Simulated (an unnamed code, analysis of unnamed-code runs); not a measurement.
# Pb_Na in monolayer NaHO: energy, spin and levels, part 3 of 3

Question: what does Pb_Na cost in monolayer NaHO, which spin state does it take, and where do its states lie against the vacuum level? Model: a cell of 96 host atoms with 1 Na taken out and 1 Pb put in, with vacuum above and below.

unnamed code; plane-wave PAW DFT, PBE; supercells relaxed in a periodic cell with vacuum, the primitive cell and the final single points with the Coulomb interaction cut along the normal.

So far. Step 4 (Band edges against the vacuum level): The band edges were searched for over the zone, on the density of this mesh. The valence top lies 4.14 eV and the conduction bottom 1.34 eV below the vacuum level: a gap of 2.80 eV. Step 5 (Relaxing the neutral defect): With the common shift of the atoms taken out, the largest displacement is 0.88 Å, and the sheet with its defect is 0.56 Å thicker than the perfect one.

## (6) Energies and states on the vacuum scale

Level of this step: plane-wave PAW DFT, PBE, Coulomb cut-off along the normal; single point of a defect in a monolayer on the structure relaxed with PBE (unnamed code).

Single points with the cut-off give energies without the images along the normal, and levels against the vacuum; the images in the plane remain.

The cell differs from the one that the last finished run ended in (c 19.000 → 36.000 Å).

q0_M1.point.pbe/input.yaml reads:

```yaml
crystal:
  lattice:
    - [13.66665448, 0.0, 0.0]
    - [0.0, 13.6647606, 0.0]
    - [0.0, 0.0, 36.0]
  atoms:
    - { symbol: Na, position: [-4.03e-06, -8.287e-05, 0.47534556] }
    - { symbol: Na, position: [0.12524474, 0.12515585, 0.53096589] }
[... 33 atom lines left out ...]
    - { symbol: O, position: [0.36898875, 0.36891814, 0.45858266] }
[... 5 atom lines left out ...]
    - { symbol: O, position: [0.36898574, 0.63092083, 0.45858348] }
[... 17 atom lines left out ...]
    - { symbol: O, position: [0.63098325, 0.36893444, 0.45858889] }
    - { symbol: Pb, position: [0.49999171, 0.49991791, 0.44766087] }
[... 3 atom lines left out ...]
    - { symbol: O, position: [0.49999021, 0.49990564, 0.5483813] }
    - { symbol: O, position: [0.63097787, 0.63090079, 0.45860215] }
[... 29 atom lines left out ...]
    - { symbol: O, position: [0.87591597, 0.87583939, 0.46547601] }
  periodic: [true, true, false]
basis:
  ecutwfc: 420
  xc_grid: 2
hamiltonian:
  xc: pbe
kpoints:
  mp_grid: { grid: [1, 1, 1] }
magnetization:
  spin_polarized: true
  initial_magnetization: 1
  spin_locking: { lock_magnetization: hard }
scf:
  occupations: { method: fixed }
  max_iter: 100
output:
  forces: true
  eigenvalues: true
  eigenstates: { localisation: true }
  populations: true
  dos: { e_range: [-4, 4], de: 0.05, method: smearing }
checkpoint:
  write: "../q0_M1.point.pbe.run"
  compress: false
  write_wavefunctions: false
  write_every: 100000
```

Run with:

```console
dft run input.yaml --threads 4 --pin off --max-ram 15073MiB --backend cpu --events-out ev --progress --plain --runs-dir out
```

Numbers of over 12 decimals in the logs are rounded to 6 here.

Log:

```text
[...]
Crystal: 96 atoms, lattice volume = 6723.056 Å³
Basis set: ecut = 420 eV, 131369 PW (Γ), exchange–correlation on 192×192×486 points (8 copies of the dense FFT grid, shifted against one another)
Bands: 355, of which v1, the nominal top of the filled ones, is band 259 counted from 1 (258 counted from 0)
Symmetry: 1 space group operations
[...]
k-points: 1
[...]
Starting moments: Σ|m| = 1 μB on 96 of 96 sites
[...]
SCF iter   1: F=—  HF=-76786.084232 eV  |F-HF|=—  |Δ(HF+E_count)|=         —  Δρ=2.89e-2 (↑2.86e-2 ↓2.89e-2)  dr2=2.89e2  dr2_m=9.20e-3  M=1.000 μB ∫|m|=1.005 μB  β_m=0.30  ethr=3.10e-3  ⟨swp⟩=6.0  Hψ=2698  notcnv=0  defer=184
[...]
SCF iter  14: F=-76695.360585 eV  HF=-76695.360585 eV  |F-HF|=2.59e-9  |Δ(HF+E_count)|=   1.12e-8  Δρ=8.49e-8 (↑7.92e-8 ↓8.49e-8)  dr2=8.46e-10  dr2_m=1.79e-10  M=1.000 μB ∫|m|=1.045 μB  ethr=1.28e-12  ⟨swp⟩=4.5  Hψ=1875  notcnv=0
SCF 1 converged in 14 iterations: F = -76695.360585 eV  dr2 = 8.46e-10
[...]
SCF converged after 14 iterations
Stability checked in part: among states of this total moment the steps that led to this state did not find it unstable. No probe was made; neither looks for a lower state of another moment (fixed_total_moment; see scf.lower_state_search)
Magnetization: 1.0000 μB (259.0000 up, 258.0000 down)
Absolute magnetization: 1.0489 μB (∫|ρ↑−ρ↓|, with the PAW one-centre terms)
[...]
Per-site moments (μB) at R_I (Å): [(3.7958027398361003e-6, 0.960517), (1.5109153013708987e-5, 0.972644), (1.1764391576824101e-6, 0.399493), [... 93 left out ...]
Free energy (F): -76695.360585 eV
[...]
Internal energy: -76695.360585 eV  (E = F + TS)
E sigma→0 (E₀):  -76695.360585 eV
Fermi energy:    -1.976563 (↑ -1.976563, ↓ -4.180105) eV
[...]
--- Forces (eV/Å), atoms counted from 1 ---
  atom   1  Na     0.00005311     0.00003302    -0.00476984
  atom   2  Na    -0.00034178    -0.00018510    -0.00499666
  [... 29 atoms left out ...]
  atom  32  Na    -0.00107038    -0.00009878    -0.00482385
  [... 3 atoms left out ...]
  atom  36  O     -0.00019872    -0.00038283     0.00302436
  [... 1 atom left out ...]
  atom  38  Na    -0.00107184     0.00006300    -0.00505251
  [... 3 atoms left out ...]
  atom  42  O      0.00014904     0.00018864     0.00347285
  [... 13 atoms left out ...]
  atom  56  Na     0.00017442    -0.00076252    -0.00479693
  [... 3 atoms left out ...]
  atom  60  O      0.00063931    -0.00041638     0.00316192
  atom  61  Pb    -0.00042889    -0.00010381     0.00120220
  atom  62  Na     0.00028186     0.00083063    -0.00488682
  [... 2 atoms left out ...]
  atom  65  O      0.00065560     0.00017207    -0.00045988
  atom  66  O      0.00088799     0.00080124     0.00251142
  [... 30 atoms left out ...]
  max |Σ_I F_I| component: 2.24e-6 eV/Å
--- Band table (eV) ---
[...]
° read free of the cell's end (the report's vacuum.weakly_bound_levels)
--- Löwdin populations: 96 sites ---
  site symbol       q [e]    m [muB]
     0     Na      8.2359     0.0000
     1     Na      8.2361     0.0001
  [... 29 atoms left out ...]
    31     Na      8.2461     0.0080
  [... 3 atoms left out ...]
    35      O      6.9079     0.0083
  [... 1 atom left out ...]
    37     Na      8.2461     0.0080
  [... 3 atoms left out ...]
    41      O      6.9079     0.0083
  [... 13 atoms left out ...]
    55     Na      8.2461     0.0080
  [... 3 atoms left out ...]
    59      O      6.9079     0.0083
    60     Pb     13.6260     0.8684
    61     Na      8.2461     0.0080
  [... 2 atoms left out ...]
    64      O      6.9932     0.0100
    65      O      6.9079     0.0083
  [... 30 atoms left out ...]
  spilling = 0.006027 (of n_electrons = 517.000000)
```

Run time: 4.5 min. Hardware: 4 threads of Arm Neoverse V2, shared host; peak memory 11 GiB; 18 min of CPU time.

With the cut-off the largest force on the relaxed structure is 0.007 eV/Å, so the structure stays at rest.

From eigenstates.tsv, first k-point; energies on the run's zero. The participation number counts the atoms that a state is spread over, of 96; bands count from 0.

```
spin  band  energy (eV)  occupation  participation  largest share on  share
down   252       -4.358        1.00           21.4               O95   0.09
down   253       -4.348        1.00           23.6               O53   0.08
down   254       -4.347        1.00           23.6               O17   0.08
down   255       -4.314        1.00            4.2               O65   0.42
down   256       -4.313        1.00            4.2               O65   0.42
down   257       -4.180        1.00            7.4              Pb61   0.16
down   258       -1.425        0.00           49.4                H3   0.03
down   259       -1.159        0.00           19.1              Pb61   0.18
down   260       -0.926        0.00            9.2              Pb61   0.31
down   261       -0.627        0.00           27.1               H34   0.09
down   262       -0.627        0.00           27.1               H40   0.09
  up   253       -4.348        1.00           23.5               O53   0.08
  up   254       -4.347        1.00           23.5               O17   0.08
  up   255       -4.320        1.00            4.3               O65   0.41
  up   256       -4.320        1.00            4.3               O65   0.41
  up   257       -4.276        1.00            7.6               O36   0.16
  up   258       -1.977        1.00            3.2              Pb61   0.55
  up   259       -1.440        0.00           51.5                H3   0.03
  up   260       -1.084        0.00           41.1                H4   0.04
  up   261       -0.701        0.00           17.9               H34   0.13
  up   262       -0.701        0.00           17.9               H40   0.13
  up   263       -0.530        0.00           25.2               H15   0.11
```

Under PBE at the zone centre alone, the highest filled state is spin up, spread over 3 of 96 atoms, and the lowest empty one, 0.54 eV above it, is spin up, spread over 51 of 96 atoms.

Löwdin populations of the atoms near the centre, and their excess over far atoms of the same element, which can also hold differences between inequivalent host sites (the log counts sites from 0):

```
atom  distance from the centre (Å)  electrons  excess
Pb61                          0.87     13.626       -
 O66                          2.58      6.908  -0.097
 O42                          2.58      6.908  -0.097
 O60                          2.58      6.908  -0.097
 O36                          2.58      6.908  -0.097
 O65                          2.75      6.993  -0.012
Na38                          3.04      8.246   0.010
Na62                          3.04      8.246   0.010
```

The largest moments in the atoms' spheres: Pb61 0.13, O66 0.00, O36 0.00, O42 0.00, O60 0.00, O65 0.00 μB.

Formation energy from total energies, with Na (bcc) and Pb (fcc) as references:

```
total moment (μB)  formation energy (eV)
                1                   2.54
```

## (7) Results

```json
{
  "valence top of the perfect sheet below vacuum": "4.14 eV",
  "gap of the perfect sheet (PBE)": "2.80 eV",
  "largest displacement, common shift taken out": "0.88 Å",
  "atoms nearest to the centre": "Pb 0.87, O 2.58, O 2.58, O 2.58, O 2.58, O 2.75 Å",
  "formation energy, elements as references (PBE)": "2.54 eV",
  "moment of the lowest state among those obtained": "1 μB"
}
```

**Reading.** Under PBE the neutral defect costs 2.54 eV against the perfect sheet and the elements' reference phases, with the moment held at 1 μB, the only one obtained. Keep in mind: the images lie 13.7 Å apart in the plane; semilocal functionals make the gap too small and spread bound carriers; Kohn–Sham levels are not transition levels, and excitons, strong in sheets, are left out; spin–orbit coupling, which matters for the heavy atoms here, is left out; a free-standing sheet, no substrate.

[Logs are printed without paths, hosts, clocks, repeated set-up lines and the standing remarks that a program may print on its own settings, such as how far it seeks lower states.]

[Hosts, paths, dates, database ids (printed as entryN), source tags and the programs' standing remarks are cut or masked in the printed files.]

[Maps of the electrostatic potential energy from the unnamed code leave out the sawtooth potential of an applied field or a dipole correction, so their vacuum need not be flat.]
